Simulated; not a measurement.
# I_N in GaN (F-43m), charge 0, part 2 of 2

Aim: the structure, spin and electronic states of I_N in GaN (F-43m) with charge 0. The model is a cell of 54 host atoms with 1 N taken out and 1 I put in.

Plane-wave PAW DFT, r2SCAN; relaxation and single points of a defect supercell.

So far: The starting structure; Relaxing the atoms, r2SCAN.

### 2. Relaxing the atoms, r2SCAN (continued)

Level of this step: plane-wave PAW DFT, r2SCAN; relaxation of all atoms of a defect supercell; PAW set soft_1.

Relaxation path:

```tsv
step	energy less that of the first step (eV)	largest force component (eV/Å)
1	0.0000	12.3206
2	-9.6193	5.5698
3	-14.3993	2.2072
4	-15.6635	0.3439
5	-15.7135	0.1106
6	-15.7165	0.0459
7	-15.7179	0.0343
8	-15.6325	0.5643
9	-15.7200	0.0525
10	-15.7226	0.4931
11	-15.7456	0.2731
12	-15.8156	0.5454
13	-15.7964	0.6987
14	-15.9148	0.2877
15	-15.9155	0.2822
16	-15.9475	0.0722
17	-15.9491	0.0283
18	-15.9494	0.0052
```

Relaxation steps 8, 13 were tried and not accepted.

The atoms that moved most (Å, from the sites as typed, ahead of the random displacement, the mean shift of all atoms taken out):

```tsv
atom	dx	dy	dz	length
Ga33	0.463	-0.463	0.462	0.802
Ga45	-0.286	0.286	0.239	0.470
Ga29	0.238	0.285	-0.286	0.469
Ga27	-0.284	-0.238	-0.284	0.467
I28	0.088	-0.087	0.089	0.152
N16	0.029	-0.030	-0.114	0.122
N32	-0.114	-0.030	0.029	0.122
N34	0.030	0.114	0.030	0.121
```

The largest force component ends at 0.0052 eV/Å, within the tolerance of 0.02 eV/Å. The energy fell by 15.95 eV, counted from the randomly displaced start.

Neighbours of I28 at the end:

```tsv
atom	distance (Å)
Ga27	2.472
Ga29	2.472
Ga45	2.472
Ga33	2.597
N34	3.104
N32	3.105
N16	3.105
N30	3.223
N46	3.223
N44	3.224
N12	3.224
N26	3.225
N10	3.225
```

### 3. Single point on the relaxed structure

This run also reports how far each state near the gap is spread.

Contents of q0.point/input.yaml:

```yaml
crystal:
  checkpoint: "../q0.relax.run"
  host: checkpoint
basis:
  ecutwfc: 500
  xc_grid: 2
hamiltonian:
  xc: r2scan
  pseudopotentials: { kind: paw, paw: { folder: soft_1 } }
kpoints:
  mp_grid: { grid: [2, 2, 2], shift: [0.5, 0.5, 0.5] }
scf:
  occupations: { method: fixed }
  max_iter: 80
output:
  forces: true
  eigenvalues: true
  charged_corrections:
    epsilon: 6.0
    static_epsilon: 10.56
    defect_position: [0.416667, 0.416667, 0.416667]
  eigenstates: { localisation: true }
  populations: true
  band_densities: [{ bands: [v1, v1] }, { bands: [c1, c1] }]
  write_density: true
  write_potential: true
  volumetric_format: npy
checkpoint:
  read: "../q0.relax.run"
  write: "../q0.point.run"
  compress: false
  write_wavefunctions: false
  write_every: 100000
```

The run is started by

```
$ dft run input.yaml --threads 4 --pin off --max-ram 15073MiB --backend cpu --events-out ev --progress --plain --runs-dir out
```

Numbers of over 12 decimals in the logs are rounded to 6 here.

What it wrote:

```text
[...]
crystal.checkpoint: the structure is that of <dir>, a `relax` run, at its step 18: its result, under r2scan at a charge of 0 e; 54 atoms read, 0 with a starting moment; crystal.structure_sha256 for this input is
[...]
Crystal: 54 atoms, lattice volume = 614.353 Å³
Basis set: ecut = 500 eV, 15593 PW (Γ), exchange–correlation on 144×144×144 points (8 copies of the dense FFT grid, shifted against one another)
Bands: 303, of which v1, the nominal top of the filled ones, is band 249 counted from 1 (248 counted from 0)
Symmetry: 1 space group operations
[...]
k-points: 4 of 8 (time reversal used)
[...]
Stability of the state it starts from, as read at its close in the unpolarized treatment: not read negative (Ritz values of 1 − χ₀K, real part plus size of imaginary part, from 1.1 to 1.6, by its mixing steps under no symmetry)
[...]
SCF iter   1: F=—  HF=-119896.082905 eV  |F-HF|=—  |Δ(HF+E_count)|=         —  Δρ=1.23e-6  dr2=9.97e-9  dr2_τ=3.10e-10  ethr=6.33e-12  ⟨swp⟩=3.0  Hψ=2989  notcnv=0
[...]
SCF iter   2: F=-119896.082905 eV  HF=-119896.082905 eV  |F-HF|=1.40e-9  |Δ(HF+E_count)|=   2.88e-9  Δρ=8.16e-7  dr2=4.42e-9  dr2_τ=6.72e-11  ethr=2.00e-12  ⟨swp⟩=7.0  Hψ=6217  notcnv=0
SCF 1 converged in 2 iterations: F = -119896.082905 eV  dr2 = 4.42e-9
[...]
SCF converged after 2 iterations
Free energy (F): -119896.082905 eV
[...]
Internal energy: -119896.082905 eV  (E = F + TS)
E sigma→0 (E₀):  -119896.082905 eV
Fermi energy:    12.796927 eV
[...]
--- Forces (eV/Å), atoms counted from 1 ---
  atom   1  Ga     0.00084305     0.00325386     0.00172579
  atom   2  N     -0.00213200     0.00211594     0.00174409
  [... 7 atoms left out ...]
  atom  10  N     -0.00001146    -0.00081320     0.00029484
  [... 1 atom left out ...]
  atom  12  N     -0.00010019     0.00116922     0.00180447
  [... 13 atoms left out ...]
  atom  26  N     -0.00067678     0.00177267    -0.00128590
  atom  27  Ga    -0.00022341     0.00219796    -0.00151369
  atom  28  I     -0.00306792    -0.00226682    -0.00172887
  atom  29  Ga     0.00263317     0.00349461    -0.00156702
  [... 2 atoms left out ...]
  atom  32  N     -0.00017259     0.00028235     0.00079718
  atom  33  Ga     0.00276338     0.00004936     0.00305597
  [... 10 atoms left out ...]
  atom  44  N      0.00175559     0.00050622    -0.00031091
  atom  45  Ga    -0.00161272     0.00014303     0.00167863
  [... 9 atoms left out ...]
  max |Σ_I F_I| component: 4.38e-3 eV/Å
--- Band table (eV) ---
[...]
[... further k-points left out ...]
--- Löwdin populations: 54 sites ---
  site symbol       q [e]
     0     Ga     12.1669
     1      N      5.8163
  [... 7 atoms left out ...]
     9      N      5.8152
  [... 1 atom left out ...]
    11      N      5.8152
  [... 13 atoms left out ...]
    25      N      5.8152
    26     Ga     12.3273
    27      I     16.3352
    28     Ga     12.3263
  [... 2 atoms left out ...]
    31      N      5.8343
    32     Ga     12.5622
  [... 10 atoms left out ...]
    43      N      5.8152
    44     Ga     12.3262
  [... 9 atoms left out ...]
  spilling = 0.001854 (of n_electrons = 498.000000)
--- Band densities, each state counted as filled ---
  window                                       electrons  max residual (eV)  cut levels
  bands: [v1, v1]                               2.000000             2.4e-9           0
  bands: [c1, c1]                               2.000000             2.5e-5           0
```

The job ended after 47 s (4 threads of Arm Neoverse V2, shared host; peak memory 4.4 GiB; 3.1 min of CPU time).

From eigenstates.tsv, first k-point; energies on the run's zero. The participation number counts the atoms that a state is spread over, of 54; bands count from 0.

```tsv
spin	band	energy (eV)	occupation	participation	largest share on	share
both	243	9.413	2.00	11.1	N34	0.25
both	244	9.596	2.00	29.2	N32	0.07
both	245	9.628	2.00	28.9	I28	0.06
both	246	10.012	2.00	27.8	N32	0.08
both	247	10.047	2.00	19.8	N16	0.10
both	248	12.382	2.00	22.5	Ga33	0.14
both	249	13.191	0.00	37.1	Ga33	0.09
both	250	14.090	0.00	33.0	Ga27	0.09
both	251	14.220	0.00	27.7	Ga29	0.09
both	252	14.474	0.00	42.4	Ga27	0.07
both	253	14.749	0.00	41.4	I28	0.06
```

Under r2SCAN at the first k-point of a 2×2×2 shifted mesh, the highest filled state is spread over 22 of 54 atoms, and the lowest empty one, 0.81 eV above it, is spread over 37 of 54 atoms.

Valence electrons by atom (Löwdin), nearest atoms first, with the excess over far atoms of the same element, which can also hold differences between inequivalent host sites (the log counts sites from 0):

```tsv
atom	distance from the centre (Å)	electrons	excess
I28	0.15	16.335	-
Ga27	2.41	12.327	0.144
Ga45	2.42	12.326	0.143
Ga29	2.42	12.326	0.143
Ga33	2.75	12.562	0.379
N26	3.21	5.815	0.004
N10	3.22	5.815	0.004
N44	3.22	5.815	0.004
```

Smooth density of the highest filled band in the ac plane at fractional y = 0.417, through the centre, with atoms of N and I within 0.45 Å of it.

Ten even steps from '0' (0.00 × 1e-2 Å⁻³) to '9' (1.41 × 1e-2 Å⁻³), each cell a mean:
```
000000000000000000000000000
000000000000000000000000000
000000000000000000000000000
111000000111000000000000000
265100000156200000133100000
158510000158410000156510000
026720000038510000035520000
001220000002210000001210000
000000000000000000000000000
000000000000000000000000000
000000000000000000000000000
000000000000000000000000000
124200000000000000232100000
379820000000000000288720000
157520000000000000146640000
012100000000000000001110000
000000000000000000000000000
000000000000000000000000000
000000000000000000000000000
010000000011000000110000000
144100000145200000254100000
157510000269610000179610000
036520000158410000025740000
001110000012200000001220000
```
Columns run along a (9.5 Å), rows up along c (9.5 Å). Atoms in or near the plane, at fractional coordinates: N at (0.08, 0.08), N at (0.08, 0.42), N at (0.08, 0.75), N at (0.42, 0.08), I at (0.41, 0.41), N at (0.42, 0.75), N at (0.75, 0.08), N at (0.75, 0.42), N at (0.75, 0.75).

Smooth density of the lowest empty band in the ac plane at fractional y = 0.417, through the centre, with atoms of N and I within 0.45 Å of it.

Values in units of 1e-2 Å⁻³, 13 rows by 16 columns, each cell a mean:
```
0.3 0.2 0.2 0.2 0.4 0.2 0.0 0.0 0.1 0.4 0.6 0.5 0.2 0.1 0.0 0.2
0.2 0.2 0.4 0.6 0.3 0.2 0.2 0.0 0.1 0.1 0.1 0.2 0.1 0.1 0.0 0.0
1.2 2.7 0.4 0.5 0.3 0.8 2.9 0.6 0.1 0.1 0.3 1.6 1.1 0.1 0.1 0.1
0.5 1.7 1.3 0.1 0.2 0.2 1.8 1.1 0.4 0.5 0.2 1.0 2.2 0.5 0.2 0.5
0.7 0.3 0.2 0.1 0.0 0.0 0.1 0.1 0.2 0.7 0.7 0.3 0.3 0.2 0.2 0.7
0.6 0.4 0.1 0.0 0.0 0.1 0.1 0.0 0.1 0.3 0.6 0.5 0.2 0.1 0.1 0.4
0.7 0.6 0.1 0.0 0.0 0.1 0.1 0.1 0.0 0.1 0.1 0.7 0.4 0.0 0.0 0.1
0.8 3.1 1.1 0.1 0.0 0.1 0.0 0.1 0.1 0.0 0.1 1.2 3.2 0.7 0.0 0.0
0.1 1.0 0.9 0.1 0.1 0.1 0.1 0.1 0.1 0.1 0.0 0.2 1.1 0.6 0.1 0.2
0.3 0.3 0.3 0.4 0.2 0.1 0.0 0.0 0.0 0.0 0.0 0.2 0.4 0.4 0.3 0.4
0.7 0.5 0.3 0.5 0.3 0.3 0.4 0.1 0.0 0.0 0.1 0.4 0.3 0.5 0.5 0.2
2.3 4.9 1.1 0.3 0.2 0.9 3.4 0.9 0.2 0.3 0.2 1.3 3.1 0.4 0.3 0.2
0.4 2.6 2.0 0.2 0.4 0.1 1.0 1.1 0.4 0.7 0.7 0.5 1.5 0.9 0.1 0.3
```
Columns run along a (9.5 Å), rows up along c (9.5 Å). Atoms in or near the plane, at fractional coordinates: N at (0.08, 0.08), N at (0.08, 0.42), N at (0.08, 0.75), N at (0.42, 0.08), I at (0.41, 0.41), N at (0.42, 0.75), N at (0.75, 0.08), N at (0.75, 0.42), N at (0.75, 0.75).

Electrostatic potential energy in the ac plane at fractional y = 0.417, through the centre, with atoms of N and I within 0.45 Å of it. With pseudopotentials it is smooth inside the atoms' cores, unlike the true potential.

Values in eV, 13 rows by 16 columns, each cell a mean:
```
  3   8  12   9   4   6   4  12  12   4   5   2  11  12   6   7
  3   8  12  13  10   4   5  12  14  12   7   4  11  14  13   8
-16 -22   6   9  10  -1 -27  -4  13  13   8 -22 -13  11  13  12
 -3 -28 -12   5   0   3 -20 -26   5   3   5 -12 -31  -2   4   4
  2   7  10  10   3   2  10   9  10   2   6   3   7  10   4   6
  2   8  13  13   9   3   5  12  13  10   4   3  11  14  12   5
 -6  -5  12  13   5 -24 -20 -11  10  13  10 -10   0  13  13  12
-12 -36  -8  11   8 -18  -4 -12 -11  10  10 -20 -35  -1   7   7
  3  -3   0   5   2   3 -14 -22 -14   6   2   3  -5   3   2   7
  2   7  12   8   0   2   9   8   8  10   4   0   6  12   8   4
  2   5  13  12  10   5   5  13  13  13  11   2   7  12  13  11
-14 -33  -3  11  10  -1 -32 -13  11  10   9 -25 -26   6  10  10
  2 -16 -11   5   3   3 -11 -20   5   2   3  -3 -22  -4   2   4
```
Columns run along a (9.5 Å; values clipped at the 3rd and 97th percentile), rows up along c (9.5 Å). Atoms in or near the plane, at fractional coordinates: N at (0.08, 0.08), N at (0.08, 0.42), N at (0.08, 0.75), N at (0.42, 0.08), I at (0.41, 0.41), N at (0.42, 0.75), N at (0.75, 0.08), N at (0.75, 0.42), N at (0.75, 0.75).

From the caveats of place-levels on the r2SCAN run of this state at a 2×2×2 shifted mesh, each cut to its opening words:

- charge 0: a band-filling correction moves a carrier to the host's band edge, which changes its energy by -0.243 eV

### 4. Summary of results

| Item | Value |
| --- | --- |
| charge | 0 |
| total moment | none, the run has no spin polarisation |
| energy gained in the first finished relaxation of this state as set up | 15.95 eV, from the randomly displaced start |
| largest displacement from the ideal sites | 0.80 Å |
| neighbours of I28 | Ga 2.47, Ga 2.47, Ga 2.47, Ga 2.60, N 3.10, N 3.11, N 3.11 Å |
| move of I28 off its site | 0.15 Å |
| highest filled state at the first k-point | spread over 22 of 54 atoms |
| lowest empty state at the first k-point | 0.81 eV above it, spread over 37 of 54 atoms |

**Reading.** At charge 0 the cell relaxes by 15.95 eV from its start (a figure that depends in part on that start) in its first finished relaxation; after the last one (r2SCAN) atoms stand up to 0.80 Å from the ideal sites; at the first k-point the highest filled state is spread over 22 of 54 atoms and the lowest empty one lies 0.81 eV above it. place-levels (r2SCAN) holds charge 0 at 0 μB (lowest) and 2 μB (0.24 eV over the lowest), and puts (+1/0) at 2.56 eV (with band filling) (no change of the lowest state) and (0/−1) at 2.54 eV (with band filling) (no change of the lowest state) above the valence top, with a gap of 2.17 eV. The energy fell by 15.949 eV from the randomly displaced start; against the sites as typed, Ga33 ends farthest off, by 0.80 Å, once the mean shift is taken out. Under r2SCAN at a 2×2×2 shifted mesh, the place-levels run that reads this state adds a band-filling term of -0.24 eV, which it does where it finds carriers beyond a band edge of the host. Limits: r2SCAN makes the gap too small and tends to spread out bound carriers; spin–orbit coupling, which can matter with heavy atoms, is left out.

[Logs are printed without paths, hosts, clocks, repeated set-up lines and the standing remarks that a program may print on its own settings, such as how far it seeks lower states.]

[Hosts, paths, dates, database ids (printed as entryN), source tags and the programs' standing remarks are cut or masked in the printed files.]

[A defect's name tells the site on which it was built; relaxed atoms can leave that site.]

[For some hosts the program warned that the k-mesh of the response run may be too coarse for force constants and the static dielectric constant; such warnings are not shown here.]
